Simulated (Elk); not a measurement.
# Does BaFeO3 carry moments in Elk?, part 2 of 2

Aim: find out whether BaFeO3 carries moments when they start parallel, and what they gain.

Elk 11.2.3 (patched build); PBE with U = 4.50 eV on Fe d; all-electron APW+lo, Dirac cores, scalar-relativistic bands.

So far. Step 2 (Run 1 (ferro +)): After 24 cycles the largest moment stands at 3.90 μB.

The database entry behind the starting cell differs from later determinations by our own check (an axis about 1.3 % long against later determinations), so it need not match the best structure at ambient conditions.

### 3. Start 2: no spin polarisation

This run holds no moments, which gives a state to set the others against.

elk.in reads:

```
tasks
  0

xctype
  20

rgkmax
  7.0

nempty
  12

swidth
  0.001837

epsengy
  1e-05

maxscl
  100

lmaxi
  3

lmaxo
  10

lmaxapw
  10

sppath
  './'

avec
  7.59669902100 0.00000000000 0.00000000000
  0.00000000000 7.59669902100 0.00000000000
  0.00000000000 0.00000000000 7.59669902100

atoms
  3
  'Ba.in'
  1
  0.0000000000 0.0000000000 0.0000000000   0.000000 0.000000 0.000000
  'Fe.in'
  1
  0.5000000000 0.5000000000 0.5000000000   0.000000 0.000000 0.000000
  'O.in'
  3
  0.5000000000 0.5000000000 0.0000000000   0.000000 0.000000 0.000000
  0.0000000000 0.5000000000 0.5000000000   0.000000 0.000000 0.000000
  0.5000000000 0.0000000000 0.5000000000   0.000000 0.000000 0.000000

ngridk
  6 6 6

dft+u
  1 1
  2 2 0.165372 0.000000
```

Started as:

```
$ OMP_NUM_THREADS=4 elk
```

Numbers of over 12 decimals in the logs are rounded to 6 here.

Log:

```text
┌─────────────────────────┐
│ Elk code version 11.2.3 │
└─────────────────────────┘

All units are atomic (Hartree, Bohr, etc.)

┌─────────────────────────────────────────────────┐
│ Ground-state run starting from atomic densities │
└─────────────────────────────────────────────────┘

Lattice vectors :
   7.596699021       0.000000000       0.000000000
   0.000000000       7.596699021       0.000000000
   0.000000000       0.000000000       7.596699021

Species : 1 (Ba)
 parameters loaded from : Ba.in
 name : barium
 nuclear charge    :   -56.00000000
 electronic charge :    56.00000000
 atomic mass :    250331.8071
 muffin-tin radius :    2.800000000
 number of radial points in muffin-tin :   1393
 inner part over the whole radius :   0.9950032293E-02
 number on inner part of muffin-tin    :    996
 approximate nuclear radius :   0.9171481901E-04
 number of mesh points to nuclear radius :    504
 atomic positions (lattice), magnetic fields (Cartesian) :
  1 :   0.00000000  0.00000000  0.00000000    0.00000000  0.00000000  0.00000000

Species : 2 (Fe)
 parameters loaded from : Fe.in
 name : iron
 nuclear charge    :   -26.00000000
 electronic charge :    26.00000000
 atomic mass :    101799.2075
 muffin-tin radius :    2.141914006
 number of radial points in muffin-tin :    993
 inner part over the whole radius :   0.9919286542E-02
 number on inner part of muffin-tin    :    698
 approximate nuclear radius :   0.7160107270E-04
 number of mesh points to nuclear radius :    334
 atomic positions (lattice), magnetic fields (Cartesian) :
  1 :   0.50000000  0.50000000  0.50000000    0.00000000  0.00000000  0.00000000

Species : 3 (O)
 parameters loaded from : O.in
 name : oxygen
 nuclear charge    :   -8.000000000
 electronic charge :    8.000000000
 atomic mass :    29165.12205
 muffin-tin radius :    1.606435505
 number of radial points in muffin-tin :    593
 inner part over the whole radius :   0.9821042156E-02
 number on inner part of muffin-tin    :    406
 approximate nuclear radius :   0.5115538663E-04
 number of mesh points to nuclear radius :    174
 atomic positions (lattice), magnetic fields (Cartesian) :
  1 :   0.50000000  0.50000000  0.00000000    0.00000000  0.00000000  0.00000000
  2 :   0.00000000  0.50000000  0.50000000    0.00000000  0.00000000  0.00000000
  3 :   0.50000000  0.00000000  0.50000000    0.00000000  0.00000000  0.00000000

Total number of atoms per unit cell :    5
Total muffin-tin volume :    185.2095994
 ratio of muffin-tin to unit cell volume :   0.4224630518

Spin treatment :
 spin-unpolarised

Number of Bravais lattice symmetries :   48
Number of crystal symmetries         :   48
Crystal has inversion symmetry
Real symmetric eigensolver will be used

k-point grid :      6     6     6
k-point offset :    0.000000000       0.000000000       0.000000000
k-point set is reduced with full crystal symmetry group
Total number of k-points :       20

Muffin-tin radius times maximum |G+k| :    7.000000000
 using average radius
Maximum |G+k| for APW functions       :    3.585617181
Maximum (1/2)|G+k|²                   :    6.428325284
Maximum |G| for potential and density :    12.00000000
Constant for pseudocharge density :    8
 order of it for each species :   15  15  15
 order of it for pair densities of each species (exact exchange by exxq0 0: 19) :   15  12   5
Radial integration step length :    1

G-vector grid sizes :     30    30    30
Number of G-vectors :    12893

Maximum angular momentum used for
 APW functions            :   10
 outer part of muffin-tin :   10
 inner part of muffin-tin :    3

Number of empty states         :     60
Total number of valence states :     88
Total number of core states    :     52

Third-order local-orbitals added for an l without core states : T
Total number of local-orbitals :     65

Exchange-correlation functional :     20     0     0
 Perdew-Burke-Ernzerhof, Phys. Rev. Lett. 77, 3865 (1996)
 gradient requirement :    1
 generalised gradient approximation (GGA)

DFT+U calculation
 fully localised limit (FLL)
 see Phys. Rev. B 52, R5467 (1995)
 species : 2 (Fe), l = 2, U =   0.16537200, J =   0.00000000

Smearing type :    3
 Fermi-Dirac
Smearing width :   0.1837000000E-02
Effective electronic temperature (K) :    580.0787206

Mixing type :    3
 Broyden mixing, J. Phys. A: Math. Gen. 17, L317 (1984)

Kohn-Sham potential initialised from atomic data

┌──────────────────────────────┐
│ Self-consistent loop started │
└──────────────────────────────┘

┌─────────────────┐
│ Loop number : 1 │
└─────────────────┘

Energies :
 Fermi                       :     0.139602
 sum of occupied eigenvalues :     -5867.6059007065
 electron kinetic            :      10195.940972504
 core electron kinetic       :      9748.6380081974
 Coulomb                     :     -19554.900372557
 Coulomb potential           :     -15703.739711950
 nuclear-nuclear             :     -1027.0915150280
 electron-nuclear            :     -21372.743887909
 Hartree                     :      2844.9350303803
 Madelung                    :     -11703.030516582
 xc potential                :     -359.80716126044
 exchange                    :     -274.43514358016
 correlation                 :     -5.062319
 DFT+U                       :     0.200433
 electron entropic           :    -0.23986121183869E-02
 total energy                :     -9638.2588284068

Density of states at Fermi energy :    215.2047401
 (states/Hartree/unit cell)

Estimated indirect band gap :   0.1980363023E-02
 from k-point 10 to k-point 7
Estimated direct band gap   :   0.2168849449E-02
 at k-point 7

Charges :
 core                        :    52.00000000
 valence                     :    54.00000000
 interstitial                :    6.711660903
 muffin-tins (core leakage)
  species : 1 (Ba)
   atom 1                    :    53.61783141     (  0.5191471381E-05)
  species : 2 (Fe)
   atom 1                    :    22.85728690     ( -0.2192823718E-06)
  species : 3 (O)
   atom 1                    :    7.604406928     ( -0.1720430967E-06)
   atom 2                    :    7.604406928     ( -0.1720430967E-06)
   atom 3                    :    7.604406928     ( -0.1720430967E-06)
 total in muffin-tins        :    99.28833910
 total calculated charge     :    105.9999984
 total charge                :    106.0000000
 error                       :   0.1623269668E-05

[... earlier loops left out ...]

┌──────────────────┐
│ Loop number : 56 │
└──────────────────┘

Energies :
 Fermi                       :     0.226903
 sum of occupied eigenvalues :     -5853.4377155085
 electron kinetic            :      10203.022852347
 core electron kinetic       :      9748.0867538648
 Coulomb                     :     -19561.379501927
 Coulomb potential           :     -15691.975981854
 nuclear-nuclear             :     -1027.0915150280
 electron-nuclear            :     -21397.137992053
 Hartree                     :      2862.8500051544
 Madelung                    :     -11715.391511000
 xc potential                :     -364.48458600168
 exchange                    :     -274.72916546952
 correlation                 :     -5.083636
 DFT+U                       :     0.326747
 electron entropic           :    -0.30751227659122E-02
 total energy                :     -9637.8457791601

Density of states at Fermi energy :    285.8216059
 (states/Hartree/unit cell)

Estimated indirect band gap :   0.1787645180E-02
 from k-point 12 to k-point 3
Estimated direct band gap   :   0.3112392400E-02
 at k-point 16

Charges :
 core                        :    52.00000000
 valence                     :    54.00000000
 interstitial                :    6.760237420
 muffin-tins (core leakage)
  species : 1 (Ba)
   atom 1                    :    53.74396414     (  0.5062680927E-05)
  species : 2 (Fe)
   atom 1                    :    24.24756716     ( -0.2192831907E-06)
  species : 3 (O)
   atom 1                    :    7.082743757     ( -0.1696574117E-06)
   atom 2                    :    7.082743757     ( -0.1696574117E-06)
   atom 3                    :    7.082743757     ( -0.1696574117E-06)
 total in muffin-tins        :    99.23976258
 total calculated charge     :    105.9999964
 total charge                :    106.0000000
 error                       :   0.3615405390E-05

┌──────────────────────────────┐
│ Self-consistent loop stopped │
└──────────────────────────────┘

Wrote STATE.OUT
```

Elapsed: 4.7 min, on 4 threads of Arm Neoverse V1, shared host; peak memory 0.8 GiB; 18 min of CPU time.

Read from the output:

| Property | Result |
| --- | --- |
| density of states at the Fermi level | 10.50 states/eV/cell |
| final state | non-magnetic (no spin polarisation) |

It lies 2961 meV a seeded atom over the first start.

### 4. The states side by side

These are free energies at a smearing of 0.05 eV, so its entropy term is in the differences. They are divided by the number of seeded atoms, so that cells of unlike size compare.

Orders:

```csv
start,final state,typed order kept,energy over the lowest (meV a seeded atom),largest sphere moment (μB),net moment (μB a primitive cell),DOS at the Fermi level (states/eV a primitive cell),mesh matched,CPU time (s)
ferro +,ferromagnetic,yes,0,3.903,4.187,2.099,yes,1852
no spin polarisation,non-magnetic,-,2961,0,0,10.5,yes,1073
```

### 5. Outcome

```yaml
lower_run: with moments
largest_site_moment: 3.90 μB
run_without_spin_seeds_over_the_lowest: 2961 meV a seeded atom
```

What this shows: The crystal holds moments, up to 3.90 μB, and gains 2961 meV a seeded atom by them. Under a U a spinless open shell is left with part-filled orbitals, which the U penalises, so its energy is no clean measure of what the moments gain. No antiferromagnetic order was tried, so the session says nothing on how the moments order. The net moment is no whole number, as in a metal, where a U can create or inflate moments that the crystal lacks.

[Logs and program files are shortened in this print: banners, set-up blocks, solver, clock and traceback lines can be left out without a mark of their own.]

[Logs are printed without paths, hosts, clocks, repeated set-up lines and the standing remarks that a program may print on its own settings, such as how far it seeks lower states.]

[Hosts, paths, dates, database ids (printed as entryN), source tags and the programs' standing remarks are cut or masked in the printed files.]

[Where a cell is said to come from a database of computed structures, the database is the Materials Project.]
